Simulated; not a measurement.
# Li (Im-3m, 1 atom in the cell): cost and accuracy of phonon frequencies

Wanted: the same phonon run on Li (Im-3m, 1 atom in the cell) at several levels of theory.

Program: an electronic-structure code. Level of theory: DFT PBEsol, scalar-relativistic, plane waves, PAW, in the first sound run; inputs show where later runs differ. Results are calculated unless marked as measured.

### 1. The starting structure

Symmetry: Im-3m, No. 229, cubic system. Conventional cell: a = 3.509 Å, b = 3.509 Å, c = 3.509 Å, α = 90.00°, β = 90.00°, γ = 90.00°. Nearest to Li lie 8 Li at 3.04 Å.

### 2. Relaxation

Harmonic phonons are second derivatives at a point where the forces vanish, and they are wanted at zero stress, so atoms and cell are relaxed first.

input.yaml

```yaml
crystal:
  lattice:
    - [-1.75465, 1.75465, 1.75465]
    - [1.75465, -1.75465, 1.75465]
    - [1.75465, 1.75465, -1.75465]
  atoms:
    - { symbol: Li, position: [0.0, 0.0, 0.0] }
kpoints:
  mp_grid: { grid: [14, 14, 14] }
hamiltonian:
  xc: pbesol
scf:
  occupations: { method: gaussian, width: 0.1 }
output:
  forces: true
  stress: true
  eigenvalues: true
  write_density: true
  write_potential: true
  elf: true
  volumetric_format: npy
relax:
  adjacent_minimum: "off"
  f_tol: 0.005
  max_steps: 80
  cell: { stress_tol: 0.05 }
```

On the command line:

```
$ dft run input.yaml --threads 4 --pin off --max-ram 7168MiB --backend cpu --events-out ev --progress --plain --runs-dir out
```

Numbers of over 12 decimals in the logs are rounded to 6 here.

The program printed:

```text
Engine: dft, aarch64-unknown-linux-gnu
Pseudopotentials: kind: paw
Pseudopotential: Li, paw, valence charge 3, recommended cutoff 420 eV (normal), Li.paw
Functional definition: PBEsol
  exchange = pbesol_x
  correlation = pbesol_c
Crystal: 1 atoms, lattice volume = 21.609 Å³
Basis set: ecut = 420 eV, 429 PW (Γ), exchange–correlation on 48×48×48 points (8 copies of the dense FFT grid, shifted against one another)
Bands: 6, of which v1, the nominal top of the filled ones, is band 2 counted from 1 (1 counted from 0)
Symmetry: 48 space group operations
Space group: Im-3m (ITA 229), of the structure as read, at distance tolerance 2.8e-5 Å
k-points: 104 of 2744
Non-local potential: Li, projectors of the file, l = 0: 3, l = 1: 2, l = 2: 1
PAW form: soft (Blöchl's): semilocal exchange-correlation on the pseudo side does not see the compensation charge
PAW one-centre angular grid: Li, 110 points (default); XC on 64 Gauss nodes
Initial density: superposition of atomic densities (neutral atoms: chi_scale 0, normalization atom), corrected by the library's trained network
Initial wavefunctions: pseudopotential atomic-orbital guess
Functional: x = pbesol(κ = 0.804, μ = 0.123457), c = pbesol(β = 0.046)
SCF iter   1: F=—  HF=-202.994841 eV  |F-HF|=—  |Δ(HF+E_count)|=         —  Δρ=1.39e-3  dr2=1.26e-4  ethr=1.77e-3  ⟨swp⟩=4.1  Hψ=4850  notcnv=0
preconditioner: auto → none  [metal: Δε(μ)=0.028 eV  Ē_g=10.257 eV  σ=0.100 eV  W_gap=0.15  n_scr=0 (ndim 8)  ℏωp=8.0 eV  f_vac=0.000  D(μ)=0.69/eV (n_scr^D=0)]
SCF iter   2: F=—  HF=-202.994356 eV  |F-HF|=—  |Δ(HF+E_count)|=   4.85e-4  Δρ=5.38e-4  dr2=1.80e-5  ethr=4.20e-6  ⟨swp⟩=2.2  Hψ=1587  notcnv=0
SCF iter   3: F=—  HF=-202.994272 eV  |F-HF|=—  |Δ(HF+E_count)|=   8.32e-5  Δρ=1.99e-5  dr2=4.86e-8  ethr=6.01e-7  ⟨swp⟩=2.0  Hψ=740  notcnv=0  defer=2
iter 4 did not close the SCF: its close was put off for the readings that it lacked (scf_convergence_deferred on its scf_iter line)
SCF iter   4: F=-202.994273 eV  HF=-202.994273 eV  |F-HF|=6.76e-10  |Δ(HF+E_count)|=   4.15e-7  Δρ=1.65e-6  dr2=3.29e-10  ethr=1.62e-9  ⟨swp⟩=2.1  Hψ=718  notcnv=0  defer=2
iter 5 did not close the SCF: its close was put off for the readings that it lacked (scf_convergence_deferred on its scf_iter line)
SCF iter   5: F=-202.994273 eV  HF=-202.994273 eV  |F-HF|=2.67e-12  |Δ(HF+E_count)|=  7.41e-10  Δρ=9.86e-8  dr2=1.17e-12  ethr=1.10e-11  ⟨swp⟩=2.3  Hψ=739  notcnv=0  defer=2
SCF iter   6: F=-202.994273 eV  HF=-202.994273 eV  |F-HF|=2.84e-14  |Δ(HF+E_count)|=  2.90e-12  Δρ=3.18e-9  dr2=1.19e-15  ethr=1.00e-12  ⟨swp⟩=3.3  Hψ=2169  notcnv=0
SCF 1 converged in 6 iterations: F = -202.994273 eV  dr2 = 1.19e-15
  greatest PAW one-centre occupation: 0.999 electrons in one spin orbital (limit 2), on the Li atom at site 0 (counted from 0), in its partial waves of l = 0
relax step   1: F+E_penalty+E_count = -202.99427278 eV  Δ(F+E_penalty+E_count) = +0.000e0 eV  max|allowed force component| = 0.000e0 eV/Å  Δτ_max = 0.0000 Å  P = -0.786 GPa  Ω = 21.609 Å³  (6 SCF iters, accepted)
Crystal: 1 atoms, lattice volume = 21.037 Å³
Basis set: ecut = 420 eV, 381 PW (Γ), exchange–correlation on 48×48×48 points (8 copies of the dense FFT grid, shifted against one another)
Initial density: handed on by an earlier stage of this run
Initial wavefunctions: those handed on with the density
iter 1 solved again at ethr=1.73e-7 eV; its pass at ethr=3.10e-3 eV (dr2=5.18e-6 eV) is discarded
SCF iter   1: F=—  HF=-202.996559 eV  |F-HF|=—  |Δ(HF+E_count)|=         —  Δρ=1.43e-4  dr2=4.93e-6  ethr=1.73e-7  ⟨swp⟩=2.0  Hψ=6509  notcnv=0
preconditioner: auto → none  [metal: Δε(μ)=0.029 eV  Ē_g=10.434 eV  σ=0.100 eV  W_gap=0.16  n_scr=0 (ndim 8)  ℏωp=8.1 eV  f_vac=0.000  D(μ)=0.68/eV (n_scr^D=0)]
SCF iter   2: F=—  HF=-202.996553 eV  |F-HF|=—  |Δ(HF+E_count)|=   6.16e-6  Δρ=6.99e-5  dr2=1.18e-6  ethr=1.64e-7  ⟨swp⟩=1.0  Hψ=629  notcnv=0
SCF iter   3: F=-202.996551 eV  HF=-202.996551 eV  |F-HF|=5.98e-10  |Δ(HF+E_count)|=   1.95e-6  Δρ=2.21e-6  dr2=3.02e-10  ethr=3.33e-9  ⟨swp⟩=4.4  Hψ=2177  notcnv=0
SCF 2 converged in 3 iterations: F = -202.996551 eV  dr2 = 3.02e-10
relax step   2: F+E_penalty+E_count = -202.99655098 eV  Δ(F+E_penalty+E_count) = -2.278e-3 eV  max|allowed force component| = 0.000e0 eV/Å  Δτ_max = 0.0000 Å  P = -0.477 GPa  Ω = 21.037 Å³  energy of the carried Pulay correction = +1.132e-5 eV  (3 SCF iters, dr2 threshold 1.00e-7 eV, accepted)
Crystal: 1 atoms, lattice volume = 20.210 Å³
iter 1 solved again at ethr=4.25e-7 eV; its pass at ethr=3.10e-3 eV (dr2=1.27e-5 eV) is discarded
SCF iter   1: F=—  HF=-202.997753 eV  |F-HF|=—  |Δ(HF+E_count)|=         —  Δρ=2.33e-4  dr2=1.26e-5  ethr=4.25e-7  ⟨swp⟩=1.6  Hψ=6578  notcnv=0
preconditioner: auto → none  [metal: Δε(μ)=0.031 eV  Ē_g=10.707 eV  σ=0.100 eV  W_gap=0.17  n_scr=0 (ndim 8)  ℏωp=8.3 eV  f_vac=0.000  D(μ)=0.68/eV (n_scr^D=0)]
SCF iter   2: F=—  HF=-202.997738 eV  |F-HF|=—  |Δ(HF+E_count)|=   1.48e-5  Δρ=1.15e-4  dr2=3.03e-6  ethr=4.21e-7  ⟨swp⟩=1.0  Hψ=624  notcnv=0
SCF iter   3: F=-202.997734 eV  HF=-202.997734 eV  |F-HF|=1.69e-9  |Δ(HF+E_count)|=   4.37e-6  Δρ=4.06e-6  dr2=9.71e-10  ethr=3.33e-9  ⟨swp⟩=4.5  Hψ=2190  notcnv=0
SCF 3 converged in 3 iterations: F = -202.997734 eV  dr2 = 9.71e-10
relax step   3: F+E_penalty+E_count = -202.99773409 eV  Δ(F+E_penalty+E_count) = -1.183e-3 eV  max|allowed force component| = 0.000e0 eV/Å  Δτ_max = 0.0000 Å  P = +0.041 GPa  Ω = 20.210 Å³  energy of the carried Pulay correction = +2.862e-5 eV  (3 SCF iters, dr2 threshold 1.00e-7 eV, accepted)
Basis set: ecut = 420 eV, 381 PW (Γ), exchange–correlation on 40×40×40 points (8 copies of the dense FFT grid, shifted against one another)
Initial wavefunctions: pseudopotential atomic-orbital guess (no wavefunctions were taken with the density)
iter 1 solved again at ethr=1.09e-10 eV; its pass at ethr=3.10e-3 eV (dr2=3.26e-9 eV) is discarded
SCF iter   1: F=—  HF=-202.997706 eV  |F-HF|=—  |Δ(HF+E_count)|=         —  Δρ=1.02e-5  dr2=3.18e-9  ethr=1.09e-10  ⟨swp⟩=3.3  Hψ=6935  notcnv=0
preconditioner: auto → none  [metal: Δε(μ)=0.031 eV  Ē_g=10.708 eV  σ=0.100 eV  W_gap=0.17  n_scr=0 (ndim 8)  ℏωp=8.3 eV  f_vac=0.000  D(μ)=0.68/eV (n_scr^D=0)]
SCF iter   2: F=—  HF=-202.997700 eV  |F-HF|=—  |Δ(HF+E_count)|=   5.90e-6  Δρ=5.65e-6  dr2=1.14e-9  ethr=1.06e-10  ⟨swp⟩=2.0  Hψ=785  notcnv=0
SCF iter   3: F=—  HF=-202.997700 eV  |F-HF|=—  |Δ(HF+E_count)|=   1.71e-9  Δρ=4.64e-7  dr2=1.07e-11  ethr=3.80e-11  ⟨swp⟩=2.2  Hψ=762  notcnv=0
SCF iter   4: F=-202.997700 eV  HF=-202.997700 eV  |F-HF|=1.71e-13  |Δ(HF+E_count)|=  1.58e-11  Δρ=4.43e-8  dr2=8.06e-14  ethr=1.00e-12  ⟨swp⟩=3.6  Hψ=1331  notcnv=0
SCF 4 converged in 4 iterations: F = -202.997700 eV  dr2 = 8.06e-14
relax step   4: F+E_penalty+E_count = -202.99769976 eV  Δ(F+E_penalty+E_count) = +3.434e-5 eV  max|allowed force component| = 0.000e0 eV/Å  Δτ_max = 0.0000 Å  P = +0.042 GPa  Ω = 20.210 Å³  stress off target by 4.18e-2 GPa  SCF on the basis re-selected at this cell (its energy is not comparable with the rows above)  (4 SCF iters)
basis re-selected at this cell: Δ(F+E_penalty+E_count) = +3.434e-5 eV, ΔP = +0.001 GPa vs the last step (what re-selecting the basis moved, of the pressure what is left beyond the Pulay correction that the steps carried, after the strain that the cell walked since its last selection, with what the two solves' SCF thresholds leave and, on support functions, any second-order correction that the steps lacked; it is no measure of the basis error at this ecutwfc). The dense FFT grid was sized anew with the basis: this SCF ran on 20×20×20 points, the steps before it on 24×24×24, so part of this shift can come from that change (see relax.cell in the input reference). [rest of the remark cut]
SCF converged after 4 iterations
Free energy (F): -202.997700 eV
Harris-Foulkes:  -202.997700 eV  (|F-HF|=1.71e-13)
Internal energy: -202.994283 eV  (E = F + TS)
E sigma→0 (E₀):  -202.995991 eV
Entropy (-TS):   -0.003417 eV (-3.417 meV/atom)
Fermi energy:    1.018930 eV
--- Per-component energies (eV) ---
  E_band       = -90.115712
  E_kinetic    = 21.178600
  E_local      = -131.879781  (includes V_loc(G=0)·N_el)
  E_nonlocal   = -33.194514
  E_hartree    = 39.098024
  E_xc         = -9.893965
  E_vxc        = -12.809923  (∫ρ·V_xc dr)
  E_paw        = -19.589499  (= ΣΔE_a)
  E_vpaw       = -11.606150  (= ΣTr[D̂ρ^β])
  E_aug_tail   = 0.000005  (compensation charges beyond the density's cutoff)
  E_ewald      = -68.713153
  E_smearing   = -0.003417  (= −TS)
  E_closure    = 0.000000  (closes the sum)
  Σ components = -202.997700   (vs F -202.997700, Δ=0.00e0)
--- Forces (eV/Å), atoms counted from 1 ---
  atom   1  Li     0.00000000     0.00000000     0.00000000
  max |Σ_I F_I| component: 1.44e-32 eV/Å
--- Stress (GPa, compression-positive) ---
        0.041785      -0.000000      -0.000000
        0.000000       0.041785      -0.000000
       -0.000000      -0.000000       0.041785
  P = ⅓ Tr σ = 0.0418 GPa (0.418 kbar)
--- Band table (eV; the first three rows and the last of 104) ---
  k-point 0: bands = ["-44.9011", "-2.5375", "15.7375", "15.7375", "15.7375", "20.4032"]
  k-point 1: bands = ["-44.9001", "-2.4408", "15.0611", "15.2478", "15.5638", "19.0713"]
  k-point 2: bands = ["-44.8972", "-2.1506", "13.1862", "14.2804", "15.0844", "17.8840"]
  k-point 103: bands = ["-44.8664", "6.5727", "6.5727", "6.5727", "8.8098", "8.8098"]
--- Relaxed structure (3 steps of the walk, 3 accepted, 1 SCFs on fresh bases) ---
  F+E_penalty+E_count = -202.99769976 eV   max|allowed force component| = 0.000e0 eV/Å   (the final SCF, on the basis selected at the relaxed cell)
  cell:  # Å, volume = 20.2103 Å³
    - [-1.715949, 1.715949, 1.715949]
    - [1.715949, -1.715949, 1.715949]
    - [1.715949, 1.715949, -1.715949]
  atoms:
    - { symbol: Li, position: [0.0, 0.0, 0.0] }
```

Elapsed: 1.4 s, on 4 threads of Arm Neoverse V1, shared host; peak memory 0.28 GiB; 4.5 s of CPU time.

Relaxation path:

| step | energy less that of the first step (eV) | largest force component (eV/Å) | pressure (GPa) | volume (Å³) |
| --- | --- | --- | --- | --- |
| 1 | 0.0000 | 0.0000 | -0.79 | 21.61 |
| 2 | -0.0023 | 0.0000 | -0.48 | 21.04 |
| 3 | -0.0035 | 0.0000 | 0.04 | 20.21 |
| 4* | -0.0034 | 0.0000 | 0.04 | 20.21 |

Relaxation steps marked * repeat the geometry before them on a plane-wave basis chosen anew for their cell, so energy and pressure can jump there.

```
conventional cell, symmetrised  before  after  change
                         a (Å)   3.509  3.432  -2.2 %
                         b (Å)   3.509  3.432  -2.2 %
                         c (Å)   3.509  3.432  -2.2 %
              volume (Å³/atom)   21.61  20.21  -6.5 %
```

Final coordinates:

```xyz
1
Lattice="-1.7159 1.7159 1.7159 1.7159 -1.7159 1.7159 1.7159 1.7159 -1.7159" Properties=species:S:1:pos:R:3 pbc="T T T"
Li    0.0000    0.0000    0.0000
```

This step gave:

| Item | Value |
| --- | --- |
| pressure | 0.04179 GPa |
| volume per atom | 20.21 Å³ |
| gap on the k-mesh | 0 eV |

ELF in the ac plane of the conventional cell at fractional y = 0.000, with atoms of Li within 0.2 Å of it. It is the smooth field of the valence electrons, not physical close to the nuclei.

Ten even steps from '0' (0.37 × 1e-1) to '9' (9.91 × 1e-1), each cell a mean:
```
98301456530059
64001466531015
00013566652000
00135666654210
23455666665533
55566666666655
66666666666666
56666666666665
44556666666544
01245666655311
00014566653100
42002566541003
97201466530048
99400456520069
```
Columns run along a (3.4 Å), rows up along c (3.4 Å), edges of the conventional cell, whose origin can differ from the input's. Atoms in or near the plane, at fractional coordinates: Li at (0.00, 0.00).

Valence density in the ac plane of the conventional cell at fractional y = 0.000, with atoms of Li within 0.2 Å of it. It is the smooth field of the valence electrons, not physical close to the nuclei.

Values in e/Å³, 14 rows by 14 columns, each cell a mean:
```
6.1 3.4 0.6 0.1 0.1 0.1 0.1 0.1 0.1 0.1 0.1 0.1 1.4 4.4
1.9 1.0 0.2 0.1 0.1 0.1 0.1 0.1 0.1 0.1 0.1 0.1 0.4 1.4
0.2 0.1 0.1 0.1 0.1 0.1 0.1 0.1 0.1 0.1 0.1 0.1 0.1 0.1
0.1 0.1 0.1 0.1 0.1 0.1 0.1 0.1 0.1 0.1 0.1 0.1 0.1 0.1
0.1 0.1 0.1 0.1 0.1 0.1 0.1 0.1 0.1 0.1 0.1 0.1 0.1 0.1
0.1 0.1 0.1 0.1 0.1 0.1 0.1 0.1 0.1 0.1 0.1 0.1 0.1 0.1
0.1 0.1 0.1 0.1 0.1 0.1 0.1 0.1 0.1 0.1 0.1 0.1 0.1 0.1
0.1 0.1 0.1 0.1 0.1 0.1 0.1 0.1 0.1 0.1 0.1 0.1 0.1 0.1
0.1 0.1 0.1 0.1 0.1 0.1 0.1 0.1 0.1 0.1 0.1 0.1 0.1 0.1
0.1 0.1 0.1 0.1 0.1 0.1 0.1 0.1 0.1 0.1 0.1 0.1 0.1 0.1
0.1 0.1 0.1 0.1 0.1 0.1 0.1 0.1 0.1 0.1 0.1 0.1 0.1 0.1
0.8 0.4 0.1 0.1 0.1 0.1 0.1 0.1 0.1 0.1 0.1 0.1 0.2 0.6
4.6 2.5 0.4 0.1 0.1 0.1 0.1 0.1 0.1 0.1 0.1 0.1 1.0 3.4
8.3 4.6 0.8 0.1 0.1 0.1 0.1 0.1 0.1 0.1 0.1 0.2 1.9 6.1
```
Columns run along a (3.4 Å), rows up along c (3.4 Å), edges of the conventional cell, whose origin can differ from the input's. Atoms in or near the plane, at fractional coordinates: Li at (0.00, 0.00).

Electrostatic potential energy in the ac plane of the conventional cell at fractional y = 0.000, with atoms of Li within 0.2 Å of it. With pseudopotentials it is smooth inside the atoms' cores, unlike the true potential.

Values in eV, 14 rows by 14 columns, each cell a mean:
```
-29 -27 -16  -4   0   2   3   3   3   2  -1  -7 -21 -28
-23 -19  -9  -2   1   3   3   4   3   2   0  -3 -13 -21
 -9  -6  -2   0   2   3   3   4   3   3   1   0  -3  -7
 -1   0   1   2   3   3   4   4   3   3   2   1   0  -1
  2   2   2   3   3   3   4   4   4   3   3   3   2   2
  3   3   3   3   4   4   4   4   4   4   3   3   3   3
  3   4   4   4   4   4   4   4   4   4   4   4   4   3
  3   3   3   4   4   4   4   4   4   4   4   3   3   3
  2   2   3   3   3   4   4   4   4   3   3   3   3   2
  0   1   1   2   3   3   4   4   4   3   3   2   1   0
 -5  -3  -1   1   2   3   4   4   3   3   2   0  -2  -4
-18 -14  -6  -1   1   3   3   4   3   2   1  -2  -9 -16
-28 -25 -14  -3   1   2   3   4   3   2   0  -6 -19 -27
-29 -28 -18  -5   0   2   3   3   3   2  -1  -9 -23 -29
```
Columns run along a (3.4 Å; values clipped at the 3rd and 97th percentile), rows up along c (3.4 Å), edges of the conventional cell, whose origin can differ from the input's. Atoms in or near the plane, at fractional coordinates: Li at (0.00, 0.00).

In this step the volume went from 21.61 to 20.21 Å³/atom.

### 3. Tight relaxation

Phonons need a cell at rest on their own settings, so the relaxation is repeated with tight tolerances on forces and stress on the k mesh and occupations of the first response run.

input.yaml

```yaml
crystal:
  lattice:
    - [-1.7159489226, 1.7159489226, 1.7159489226]
    - [1.7159489226, -1.7159489226, 1.7159489226]
    - [1.7159489226, 1.7159489226, -1.7159489226]
  atoms:
    - { symbol: Li, position: [0.0, 0.0, 0.0] }
kpoints:
  mp_grid: { grid: [16, 16, 16] }
hamiltonian:
  xc: pbesol
scf:
  occupations: { method: methfessel_paxton, width: 0.15 }
output:
  forces: true
  stress: true
  eigenvalues: true
relax:
  adjacent_minimum: "off"
  f_tol: 0.001
  max_steps: 60
  cell: { stress_tol: 0.01 }
```

The program printed:

```text
[...]
Crystal: 1 atoms, lattice volume = 20.210 Å³
Basis set: ecut = 420 eV, 381 PW (Γ), exchange–correlation on 40×40×40 points (8 copies of the dense FFT grid, shifted against one another)
Bands: 6, of which v1, the nominal top of the filled ones, is band 2 counted from 1 (1 counted from 0)
Symmetry: 48 space group operations
[...]
k-points: 145 of 4096
[...]
0.000000      -0.000000      -0.000001
  P = ⅓ Tr σ = -0.0000 GPa (-0.000 kbar)
--- Band table (eV; the first three rows and the last of 145) ---
[...]
--- Relaxed structure (3 steps of the walk, 3 accepted, 1 SCFs on fresh bases) ---
[...]
cell:  # Å, volume = 20.2502 Å³
    - [-1.717076, 1.717076, 1.717076]
    - [1.717076, -1.717076, 1.717076]
    - [1.717076, 1.717076, -1.717076]
  atoms:
    - { symbol: Li, position: [0.0, 0.0, 0.0] }
[key lines of the parts left out:]
SCF converged after 3 iterations
Free energy (F): -202.997975 eV
Fermi energy:    1.015729 eV
```

Run time: 1.6 s. Hardware: 4 threads; peak memory 0.28 GiB.

Little changed from the start: no atom moved by 0.005 Å and no cell edge by 0.1 %.

This step gave:

```yaml
pressure: -9.32e-7 GPa
volume_per_atom: 20.25 Å³
```

The forces vanish by symmetry and the pressure is 0.000 GPa, within the tolerances set. The cell now holds 20.25 Å³/atom.

[end of part 1 of 3]

[Logs are printed without paths, hosts, clocks, repeated set-up lines and the standing remarks that a program may print on its own settings, such as how far it seeks lower states.]

[Hosts, paths, dates, database ids (printed as entryN), source tags and the programs' standing remarks are cut or masked in the printed files.]
